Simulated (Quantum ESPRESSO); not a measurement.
# Reciprocal-lattice vectors, real-space grid and wave-function memory for a plane-wave calculation of LaCo₂P₂

Before a plane-wave calculation of LaCo₂P₂ is sent to a machine, its size can be found from the cell and the two cutoffs: how many Fourier coefficients the density has, how fine the real-space grid must be, and how much memory the wave functions take. The first attempt below contains an error in the grid, which is found and corrected further on.

The cell is the primitive one of a body-centred tetragonal lattice. Its three vectors are equally long but not at right angles. The structure goes back to an entry of the Materials Project.

| quantity | symbol | value | unit | origin |
| --- | --- | --- | --- | --- |
| volume of the cell | $V$ | 79.54 | Å³ | from the cell |
| length of cell vector 1 | $∣a_1∣$ | 6.128 | Å | from the cell |
| length of cell vector 2 | $∣a_2∣$ | 6.128 | Å | from the cell |
| length of cell vector 3 | $∣a_3∣$ | 6.128 | Å | from the cell |
| cutoff of the wave functions | $E_c$ | 544.2 | eV | setting of the run |
| cutoff of the density | $E_\rho$ | 3810 | eV | setting of the run |
| potentials | $\text{set}$ | GBRV 1.5 PBEsol | – | setting of the run |
| states at each k-point | $N_b$ | 39 | – | computed [1] |
| irreducible k-points | $N_k$ | 102 | – | computed [1] |
| spin channels | $N_s$ | 2 | – | setting of the run |
| hardware | $\text{host}$ | Arm Neoverse V1, 4 processes in 4 pools of k-points | – | computed [1] |

[1] Computed: Quantum ESPRESSO 7.5, DFT, PBEsol, plane waves with GBRV 1.5 PBEsol potentials, no spin-orbit coupling.

Constants: $\hbar^2/2m_0$ = 3.81 eV Å².

## Counting vectors in a sphere

The density has the period of the lattice, so it is a Fourier series

$$n(\mathbf r)=\sum_{\mathbf G} n_{\mathbf G}\,e^{i\mathbf G\cdot\mathbf r},\qquad \mathbf G\cdot\mathbf a_i=2\pi m_i ,$$

with integers $m_i$. These vectors are $\mathbf G=\sum_j m_j\mathbf b_j$, where $\mathbf a_i\cdot\mathbf b_j=2\pi\delta_{ij}$. Written with the vectors as rows of matrices, this is $AB^{T}=2\pi I$. Taking determinants gives $|\det A|\,|\det B|=(2\pi)^3$, and since $|\det A|=V$, each $\mathbf G$ owns a volume $(2\pi)^3/V$ of reciprocal space.

The cutoff keeps the vectors with $\hbar^2G^2/2m_0\le E_\rho$, a sphere of radius $G_\rho$. The one approximation is to replace the sum over lattice points by an integral:

$$N_G\approx\frac{V}{(2\pi)^3}\int_0^{G_\rho}4\pi G^2\,dG=\frac{VG_\rho^3}{6\pi^2}.$$

A wave function at $\mathbf k$ keeps the plane waves with $\hbar^2|\mathbf k+\mathbf G|^2/2m_0\le E_c$. This sphere is centred elsewhere, but its volume follows from $E_c$ in the same way, so $N_{pw}=N_G/(E_\rho/E_c)^{3/2}$.

The product of a wave function and its conjugate contains differences of two vectors, up to twice the smaller radius, which requires $E_\rho=4E_c$. The potentials used here are ultrasoft, and their augmentation charges vary more sharply, so the ratio is set higher:

$$\frac{E_\rho}{E_c}=\frac{3810\ \text{eV}}{544.2\ \text{eV}}=7.00 .$$

The radius and the two counts are

$$G_\rho=\sqrt{\frac{3810\ \text{eV}}{3.81\ \text{eV Å}^2}}=31.623\ \text{Å}^{-1},$$

$$N_G=\frac{79.54\times31.623^3}{6\pi^2}=\frac{2.515\times10^{6}}{6\pi^2}=42480,$$

$$N_{pw}=\frac{42480}{7.00^{3/2}}=2290 .$$

## The grid, first attempt

Successive lattice vectors along $\mathbf b_1$ are separated by its length, $2\pi/|\mathbf a_1|$. The sphere has room for $G_\rho/(2\pi/|\mathbf a_1|)$ such steps. The index takes both signs, so half of the steps fall on each side:

$$m_1=\frac12\,\frac{31.623}{2\pi/6.128}=15.42 .$$

The largest integer index is then 15. Indices from −15 to 15 need 31 points, and the next number without a prime factor above 5, which suits a fast Fourier transform, is 32. The other two directions are equally long and give the same.

## A grid too small for its contents

A grid of $32\times32\times32$ has about $3.3\times10^4$ points, fewer than the 42480 vectors in the sphere. A set of grid values cannot fix more independent Fourier coefficients than it has members, so this grid cannot carry the density.

The fault is the factor one half. $G_\rho$ is a radius and already covers one side only; there was nothing left to share between the signs. The argument also confused two lengths: in a skewed cell $|\mathbf b_1|$ is not $2\pi/|\mathbf a_1|$. The latter is the spacing of the planes $\mathbf G\cdot\mathbf a_1=2\pi m_1$, which is what the index counts, so this second slip did not change the number.

The bound follows directly from the condition on $\mathbf G$, because a scalar product cannot exceed the product of the lengths:

$$2\pi|m_i|=|\mathbf G\cdot\mathbf a_i|\le G_\rho|\mathbf a_i|
\quad\Rightarrow\quad |m_i|\le\frac{G_\rho|\mathbf a_i|}{2\pi}.$$

For each of the three directions,

$$m_i=\frac{31.623\times6.128}{2\pi}=30.84 .$$

The integer part is 30, which needs $2\times30+1=61$ points. The next number with no prime factor above 5 is 64, so $n_1=n_2=n_3=64$. The sphere fills the share

$$f=\frac{42480}{64\times64\times64}=0.162$$

of this grid. Before rounding, the box of indices holds $8m_1m_2m_3=G_\rho^3|\mathbf a_1||\mathbf a_2||\mathbf a_3|/\pi^3$ points, so the share would be

$$\frac{\pi}{6}\,\frac{V}{|\mathbf a_1||\mathbf a_2||\mathbf a_3|}.$$

For an orthogonal cell this is $\pi/6$, about one half. Here the volume is only about a third of the product of the lengths, and most of the empty grid is the price of the skewed cell.

## Memory of the wave functions

Each coefficient is a complex double of 16 bytes. One k-point and one spin take $16\times2290\times39=1.429\times10^{6}$ bytes. For all k-points and both spins,

$$M_\psi=\frac{16N_{pw}N_bN_kN_s}{2^{20}}=\frac{1.429\times10^{6}\times102\times2}{2^{20}}=278\ \text{MiB}.$$

| step | symbol | value | unit |
| --- | --- | --- | --- |
| ratio of the cutoffs | $E_\rho/E_c$ | 7.00 | – |
| radius of the density sphere | $G_\rho$ | 31.623 | 1/Å |
| vectors in the density sphere | $N_G$ | 42480 | – |
| plane waves per k-point | $N_{pw}$ | 2290 | – |
| largest index along vector 1, before rounding down | $m_1$ | 30.84 | – |
| grid points along vector 1 | $n_1$ | 64 | – |
| largest index along vector 2, before rounding down | $m_2$ | 30.84 | – |
| grid points along vector 2 | $n_2$ | 64 | – |
| largest index along vector 3, before rounding down | $m_3$ | 30.84 | – |
| grid points along vector 3 | $n_3$ | 64 | – |
| share of the grid that the density sphere fills | $f$ | 0.162 | – |
| wave functions at all k-points and spins | $M_\psi$ | 278 | MiB |

## Against the program's own figures

The reference is the plane-wave run itself, with the same cutoffs. It tests the counting, not the physics of the compound.

| quantity | model | reference value | unit | model less reference |
| --- | --- | --- | --- | --- |
| vectors of the density, against the program's count | 42480 | 42319 (a) | – | +160 (+0.4 %) |
| grid along vector 1, against the grid used | 64 | 64 (a) | – | 0 |
| grid along vector 2, against the grid used | 64 | 64 (a) | – | 0 |
| grid along vector 3, against the grid used | 64 | 64 (a) | – | 0 |
| wave functions, beside the peak memory of the run | 278 | 1200 (a) | MiB | −922 (−77 %) |

(a) Full calculation, as in [1].

The number of density vectors agrees within the scatter expected of lattice points in a sphere. In this tetragonal lattice a general vector belongs to a star of 16 equally long ones, which enter or leave the sphere together; the difference amounts to about ten stars.

The grid agrees exactly, though the test is coarse: any bound from 30 to just below 32 leads to 64 points.

The memory figures are different quantities. The 278 MiB is what the wave functions occupy if all are stored; the peak of the run also includes grids, augmentation tables, mixing history and work arrays. The four pools divide the k-points but each needs its own grids and tables, which adds to any total over processes. If the wave functions are kept on disk, each process need hold only the block of its current k-point and spin, $1.429\times10^{6}$ bytes, besides the work arrays of the solver, and the peak is then mostly other storage. The peak therefore neither confirms nor contradicts the estimate, and $M_\psi$ should not be used alone to choose a machine.

For a change of settings, raising $E_\rho$ enlarges only the grid work. Raising $E_c$ increases $N_{pw}$ as $E_c^{3/2}$, and with it the wave-function memory and the cost of every matrix operation.

## A neighbouring count

The same law gives the number of vectors in the smaller sphere of energy $4E_c$, which holds the smooth part of the density without the augmentation charges. Comparing it with a direct count would test the explanation by scatter: a wrong cell volume would shift both counts by the same percentage, whereas scatter changes irregularly in size and sign with the radius.

The run (Quantum ESPRESSO's pw.x, SCF, PBEsol, spin-polarised, LaCo2P2, 5 atoms, k-mesh 10×10×10, cutoff 544.2 eV) took 6.7 min on 4 MPI ranks of Arm Neoverse V1, shared host.
